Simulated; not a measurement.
# Charge state 0 of V_B in BP (F-43m), part 2 of 3

One charge state (0) of a vacancy in BP (F-43m), run in a cell of 64 host atoms with 1 B taken out.

Plane-wave PAW DFT, r2SCAN; relaxation and single points of a defect supercell.

So far: The structure; Relaxing the atoms, r2SCAN.

**3. Single point on the relaxed structure**

Level of this step: plane-wave PAW DFT, r2SCAN; single point of a neutral defect supercell on the structure relaxed with r2SCAN.

Defect states can disperse in a cell of this size, so the energy is taken again at a 2×2×2 shifted mesh, on the relaxed structure. This run also reports how far each state near the gap is spread, and the spin density at the nuclei.

The sampling is now a 2×2×2 shifted mesh.

The input, q0_M3.point/input.yaml:

```yaml
crystal:
  checkpoint: "../q0_M3.relax_smeared.run"
  host: checkpoint
basis:
  ecutwfc: 500
  xc_grid: 2
hamiltonian:
  xc: r2scan
kpoints:
  mp_grid: { grid: [2, 2, 2], shift: [0.5, 0.5, 0.5] }
magnetization:
  spin_polarized: true
  initial_magnetization: 3
  spin_locking: { lock_magnetization: hard }
scf:
  occupations: { method: fermi_dirac, width: 0.01 }
  max_iter: 60
output:
  forces: true
  eigenvalues: true
  charged_corrections:
    epsilon: 9.31
    static_epsilon: 9.42
    defect_position: [0.5, 0.5, 0.5]
  eigenstates: { localisation: true }
  populations: true
  efg: {}
  band_densities: [{ bands: [v1, v1] }, { bands: [c1, c1] }]
  write_density: true
  write_potential: true
  volumetric_format: npy
  elf: true
checkpoint:
  read: "../q0_M3.relax_smeared.run"
  write: "../q0_M3.point.run"
  compress: false
  write_wavefunctions: false
  write_every: 100000
```

Command:

```console
$ dft run input.yaml --threads 4 --pin off --max-ram 9420MiB --backend cpu --events-out ev --progress --plain --runs-dir out
```

Numbers of over 12 decimals in the logs are rounded to 6 here.

The log of the run:

```text
[...]
Warning: at least one further symmetry operation maps every atom of the structure, as the run holds it, onto an atom to within 1.49e-5 (fractional), and is not used: to satisfy it, and what else the atoms miss by up to 2.00e-5, twice [...]
[...]
crystal.checkpoint: the structure is that of <dir>, a `relax` run, at its step 5: its result, under r2scan at a charge of 0 e; 63 atoms read, 0 with a starting moment; crystal.structure_sha256 for this input is
[...]
Crystal: 63 atoms, lattice volume = 746.904 Å³
Basis set: ecut = 500 eV, 18949 PW (Γ), exchange–correlation on 144×144×144 points (8 copies of the dense FFT grid, shifted against one another)
Bands: 191, of which v1, the nominal top of the filled ones, is band 127 counted from 1 (126 counted from 0)
Symmetry: 1 space group operations
[...]
k-points: 4 of 8 (time reversal used)
[...]
Stability of the state it starts from, as read at its close in the collinear treatment: not read, because the mixer in use, unlike msr1, does not test its closes by its own steps (another_mixer); its run was given moments
Starting moments: Σ|m| = 3 μB on 63 of 63 sites; this step starts from the density that it was given
[...]
SCF iter  11: F=-29172.969917 eV  HF=-29172.969917 eV  |F-HF|=7.28e-12  |Δ(HF+E_count)|=   1.05e-8  Δρ=6.36e-7 (↑6.16e-7 ↓6.36e-7)  dr2=9.22e-9  dr2_τ=7.39e-10  dr2_m=1.96e-10  M=3.000 μB ∫|m|=3.219 μB  ethr=1.34e-11  ⟨swp⟩=9.0  Hψ=7795  notcnv=0
SCF 1 converged in 11 iterations: F = -29172.969917 eV  dr2 = 9.22e-9
[...]
this state was not tested for a lower state beside it, because the mixer in use, unlike msr1, does not test its closes by its own steps (another_mixer; see scf.mixing.algorithm and scf.lower_state_search)
SCF converged after 11 iterations
Magnetization: 3.0000 μB (128.0000 up, 125.0000 down)
Absolute magnetization: 3.2248 μB (∫|ρ↑−ρ↓|, with the PAW one-centre terms)
[...]
Per-site moments (μB) at R_I (Å): [(0.00251454, 0.811023), (-0.0010178, 0.809829), (-0.0010168, 0.809828), [... 60 left out ...]
Free energy (F): -29172.969917 eV
[...]
Internal energy: -29172.969917 eV  (E = F + TS)
E sigma→0 (E₀):  -29172.969917 eV
Fermi energy:    9.311518 (↑ 10.098082, ↓ 8.939730) eV
[...]
--- Forces (eV/Å), atoms counted from 1 ---
  atom   1  B      0.00018525     0.00004988    -0.00002334
  atom   2  B     -0.00296502     0.01545702    -0.01524604
  [... 5 atoms left out ...]
  atom   8  P      0.15292597     0.15331140    -0.15208982
  [... 22 atoms left out ...]
  atom  31  P      0.15135704    -0.15324673     0.15176375
  [... 2 atoms left out ...]
  atom  34  B      0.02357903    -0.00081966     0.00100211
  [... 7 atoms left out ...]
  atom  42  B     -0.02300760     0.00075144     0.00084458
  [... 1 atom left out ...]
  atom  44  B      0.00080419    -0.02444675     0.00080566
  [... 1 atom left out ...]
  atom  46  P     -0.15278500    -0.15206807    -0.15313034
  [... 4 atoms left out ...]
  atom  51  B      0.00039925    -0.00050684     0.02446821
  [... 1 atom left out ...]
  atom  53  P     -0.15193827     0.15160458     0.15112106
  [... 4 atoms left out ...]
  atom  58  B      0.00013336     0.00020273    -0.02403644
  atom  59  B      0.00020336     0.02431952    -0.00018384
  [... 4 atoms left out ...]
  max |Σ_I F_I| component: 8.14e-4 eV/Å
--- PAW observables at the nuclei: V_zz in 10²¹ V/m², potentials from the cell's mean, atoms counted from 1 ---
  [... 14 lines on atoms farther from the defect left out ...]
  atom   8  P  V_zz =    +1.892713   η = 0.0010   by run symmetry: allowed
            electrostatic potential = -1495.263903 V   contact ρ = 15993.652806 e/Å³   contact ρ_s (e/Å³): all electrons +2.901483, valence +2.502711
  [... 44 lines on atoms farther from the defect left out ...]
  atom  31  P  V_zz =    +1.891115   η = 0.0009   by run symmetry: allowed
[...]
atom  34  B  V_zz =    +0.143771   η = 0.2993   by run symmetry: allowed
[...]
atom  42  B  V_zz =    +0.143831   η = 0.2977   by run symmetry: allowed
[...]
atom  44  B  V_zz =    +0.143586   η = 0.3011   by run symmetry: allowed
[...]
atom  46  P  V_zz =    +1.892170   η = 0.0006   by run symmetry: allowed
[...]
atom  51  B  V_zz =    +0.143532   η = 0.3022   by run symmetry: allowed
[...]
atom  53  P  V_zz =    +1.889358   η = 0.0003   by run symmetry: allowed
[...]
atom  58  B  V_zz =    +0.143498   η = 0.2997   by run symmetry: allowed
[...]
atom  59  B  V_zz =    +0.143473   η = 0.3018   by run symmetry: allowed
[...]
--- Band table (eV; the first three rows and the last of 8) ---
[...]
[... further k-points left out ...]
--- Löwdin populations: 63 sites ---
  site symbol       q [e]    m [muB]
     0      B      3.6865     0.0033
     1      B      3.6888    -0.0022
  [... 5 atoms left out ...]
     7      P      4.4645     0.5418
  [... 22 atoms left out ...]
    30      P      4.4646     0.5417
  [... 2 atoms left out ...]
    33      B      3.6836     0.0067
  [... 7 atoms left out ...]
    41      B      3.6836     0.0067
  [... 1 atom left out ...]
    43      B      3.6836     0.0067
  [... 1 atom left out ...]
    45      P      4.4645     0.5418
  [... 4 atoms left out ...]
    50      B      3.6836     0.0067
  [... 1 atom left out ...]
    52      P      4.4647     0.5416
  [... 4 atoms left out ...]
    57      B      3.6836     0.0067
    58      B      3.6836     0.0067
  [... 4 atoms left out ...]
  spilling = 0.008476 (of n_electrons = 253.000000)
--- Band densities, each state counted as filled ---
  window                                       electrons  max residual (eV)  cut levels
  bands: [v1, v1]                    1.000000 + 1.000000             2.8e-4           8
  bands: [c1, c1]                    1.000000 + 1.000000             2.8e-4           8
```

The job ended after 3.1 min (4 threads of Arm Neoverse V1, shared host; peak memory 4.1 GiB; 12 min of CPU time).

Reading the cycles: dr2 is the Hartree energy of the density residual (eV), the measure of convergence; HF is the Harris–Foulkes estimate of the energy, which meets the free energy F at convergence.

Under r2SCAN at a 2×2×2 shifted mesh the largest force component on this structure is 0.15 eV/Å, so it isn't at rest in these settings.

States next to the filling edge at the first k-point, on the run's own zero (eigenstates.tsv). The participation number counts the atoms that a state is spread over, of 63; bands count from 0.

| spin | band | energy (eV) | occupation | participation | largest share on | share |
| --- | --- | --- | --- | --- | --- | --- |
| down | 119 | 7.695 | 1.00 | 45.0 | B1 | 0.06 |
| down | 120 | 7.695 | 1.00 | 45.0 | B1 | 0.06 |
| down | 121 | 7.768 | 1.00 | 27.3 | P31 | 0.09 |
| down | 122 | 7.873 | 1.00 | 54.8 | B9 | 0.02 |
| down | 123 | 8.425 | 1.00 | 54.9 | B41 | 0.03 |
| down | 124 | 8.425 | 1.00 | 54.9 | B49 | 0.03 |
| down | 125 | 9.447 | 0.00 | 5.9 | P8 | 0.39 |
| down | 126 | 10.070 | 0.00 | 8.4 | P53 | 0.29 |
| down | 127 | 10.070 | 0.00 | 8.4 | P46 | 0.29 |
| down | 128 | 11.068 | 0.00 | 60.2 | B4 | 0.02 |
| down | 129 | 11.068 | 0.00 | 60.2 | B3 | 0.02 |
| up | 122 | 7.838 | 1.00 | 55.0 | B9 | 0.02 |
| up | 123 | 8.274 | 1.00 | 46.1 | P46 | 0.07 |
| up | 124 | 8.274 | 1.00 | 46.1 | P53 | 0.06 |
| up | 125 | 8.442 | 1.00 | 6.4 | P8 | 0.37 |
| up | 126 | 9.169 | 1.00 | 14.0 | P53 | 0.19 |
| up | 127 | 9.169 | 1.00 | 14.0 | P46 | 0.22 |
| up | 128 | 11.027 | 0.00 | 60.6 | B4 | 0.02 |
| up | 129 | 11.027 | 0.00 | 60.6 | B3 | 0.02 |
| up | 130 | 11.116 | 0.00 | 59.4 | P63 | 0.03 |
| up | 131 | 11.558 | 0.00 | 61.5 | P8 | 0.02 |
| up | 132 | 11.575 | 0.00 | 61.5 | P63 | 0.02 |

Under r2SCAN at the first k-point of a 2×2×2 shifted mesh, the highest filled state is spin up, spread over 14 of 63 atoms, and the lowest empty one, 0.28 eV above it, is spin down, spread over 6 of 63 atoms.

Valence electrons by atom (Löwdin), nearest atoms first, with the excess over far atoms of the same element, which can also hold differences between inequivalent host sites (the log counts sites from 0):

| atom | distance from the centre (Å) | electrons | excess |
| --- | --- | --- | --- |
| P53 | 2.03 | 4.465 | 0.226 |
| P46 | 2.04 | 4.465 | 0.226 |
| P8 | 2.04 | 4.465 | 0.226 |
| P31 | 2.04 | 4.465 | 0.226 |
| B51 | 3.21 | 3.684 | -0.007 |
| B44 | 3.21 | 3.684 | -0.007 |
| B59 | 3.21 | 3.684 | -0.007 |
| B58 | 3.21 | 3.684 | -0.007 |

The largest moments in the atoms' spheres: P46 0.19, P8 0.19, P31 0.19, P53 0.19, B33 0.03, B9 0.03 μB.

Isotropic hyperfine couplings from the contact spin densities (Fermi contact term with core polarisation, no dipolar part), the largest:

| atom | isotope | distance from the centre (Å) | contact spin density (e/Å³) | A (MHz) |
| --- | --- | --- | --- | --- |
| P53 | 31P | 2.03 | 2.90 | 259.7 |
| P31 | 31P | 2.04 | 2.90 | 259.6 |
| P46 | 31P | 2.04 | 2.90 | 259.6 |
| P8 | 31P | 2.04 | 2.90 | 259.6 |
| P6 | 31P | 4.95 | 0.340 | 30.4 |
| P47 | 31P | 4.95 | 0.340 | 30.4 |
| P45 | 31P | 4.95 | 0.340 | 30.4 |
| P7 | 31P | 4.95 | 0.340 | 30.4 |
| P48 | 31P | 4.95 | 0.340 | 30.4 |
| P5 | 31P | 4.95 | 0.340 | 30.4 |

Spin density in the ac plane at fractional y = 0.500, through the centre, with atoms of B within 0.45 Å of it.

Ten even steps from '0' (-0.006 e/Å³) to '9' (0.052 e/Å³), each cell a mean:
```
3321111111000000111111123
3211111111100011111111112
1112221111110011111122111
1112331111111111111233211
1112331111111111111343211
1111221110011100111122111
1111112200111111012111111
1111111002443343101111111
0111110026864578410111111
0011110148964589720011110
0001111247641257631111100
0000111234410024421110000
0000111245520135531111000
0011110148853479631011110
0111110138974589620011110
1111111014654465200111111
1111112101222221002111111
1111111210011110012111111
1112331111001101111232211
1113331111111111111243211
1112321111110111111233211
2111111111100011111111112
3311111111000001111111123
2321111110000000111111133
```
Columns run along a (9.1 Å), rows up along c (9.1 Å). Atoms in or near the plane, at fractional coordinates: B at (0.00, 0.00), B at (0.25, 0.25), B at (0.00, 0.50), B at (0.25, 0.75), B at (0.50, 0.00), B at (0.75, 0.25), B at (0.75, 0.75).

Valence density in the ac plane at fractional y = 0.500, through the centre, with atoms of B within 0.45 Å of it. It is the smooth field of the valence electrons, not physical close to the nuclei.

Ten even steps from '0' (0.05 e/Å³) to '9' (0.67 e/Å³), each cell a mean:
```
8963100013698985200002489
8763210123578874211112478
4444332334444444333333444
1234566654321123566665321
0024799974200012589985310
0014795984100002596695200
0014797974100012598895210
0124688864210013578875311
2334444443210123444444433
6654221122210112221123456
9963100011100011100012489
5973100000000000000002488
8963100001100001100002489
8763210112110012211112478
4444332333210123332233444
1234566654210013456665321
0024799974200012589985310
0014795974100002596696200
0014797974100012598895210
0124688864210113578875311
2334444444332334444444433
6654221223566654321123456
9963100013699985210012489
5973100013695795200002488
```
Columns run along a (9.1 Å), rows up along c (9.1 Å). Atoms in or near the plane, at fractional coordinates: B at (0.00, 0.00), B at (0.25, 0.25), B at (0.00, 0.50), B at (0.25, 0.75), B at (0.50, 0.00), B at (0.75, 0.25), B at (0.75, 0.75).

ELF in the ac plane at fractional y = 0.500, through the centre, with atoms of B within 0.45 Å of it. It is the smooth field of the valence electrons, not physical close to the nuclei.

Values, 13 rows by 16 columns, each cell a mean:
```
0.38 0.68 0.40 0.12 0.09 0.27 0.64 0.52 0.38 0.68 0.40 0.12 0.09 0.27 0.63 0.52
0.46 0.57 0.58 0.52 0.48 0.58 0.58 0.51 0.47 0.57 0.58 0.52 0.48 0.58 0.58 0.51
0.07 0.27 0.63 0.49 0.37 0.67 0.39 0.10 0.07 0.26 0.63 0.50 0.37 0.67 0.40 0.11
0.05 0.23 0.60 0.40 0.24 0.61 0.37 0.09 0.05 0.25 0.59 0.39 0.25 0.63 0.36 0.07
0.36 0.49 0.62 0.60 0.54 0.69 0.65 0.33 0.21 0.57 0.70 0.60 0.55 0.65 0.53 0.40
0.50 0.71 0.44 0.17 0.15 0.38 0.54 0.31 0.21 0.51 0.47 0.21 0.13 0.32 0.66 0.60
0.14 0.59 0.33 0.06 0.04 0.15 0.24 0.16 0.13 0.23 0.20 0.07 0.04 0.20 0.58 0.31
0.58 0.69 0.49 0.28 0.25 0.50 0.64 0.36 0.24 0.60 0.58 0.31 0.24 0.41 0.65 0.65
0.22 0.40 0.65 0.65 0.57 0.72 0.59 0.26 0.16 0.49 0.70 0.63 0.58 0.70 0.49 0.27
0.03 0.20 0.57 0.30 0.14 0.57 0.33 0.06 0.04 0.20 0.56 0.30 0.14 0.58 0.34 0.06
0.14 0.34 0.66 0.60 0.52 0.71 0.44 0.18 0.14 0.33 0.66 0.61 0.51 0.70 0.45 0.18
0.56 0.65 0.53 0.39 0.34 0.48 0.62 0.62 0.57 0.66 0.53 0.38 0.34 0.48 0.62 0.61
0.23 0.62 0.35 0.07 0.05 0.22 0.60 0.38 0.23 0.62 0.35 0.07 0.05 0.22 0.59 0.38
```
Columns run along a (9.1 Å), rows up along c (9.1 Å). Atoms in or near the plane, at fractional coordinates: B at (0.00, 0.00), B at (0.25, 0.25), B at (0.00, 0.50), B at (0.25, 0.75), B at (0.50, 0.00), B at (0.75, 0.25), B at (0.75, 0.75).

(Part 2 of 3 ends here.)

[Logs are printed without paths, hosts, clocks, repeated set-up lines and the standing remarks that a program may print on its own settings, such as how far it seeks lower states.]

[Hosts, paths, dates, database ids (printed as entryN), source tags and the programs' standing remarks are cut or masked in the printed files.]

[A defect's name tells the site on which it was built; relaxed atoms can leave that site.]

[For some hosts the program warned that the k-mesh of the response run may be too coarse for force constants and the static dielectric constant; such warnings are not shown here.]
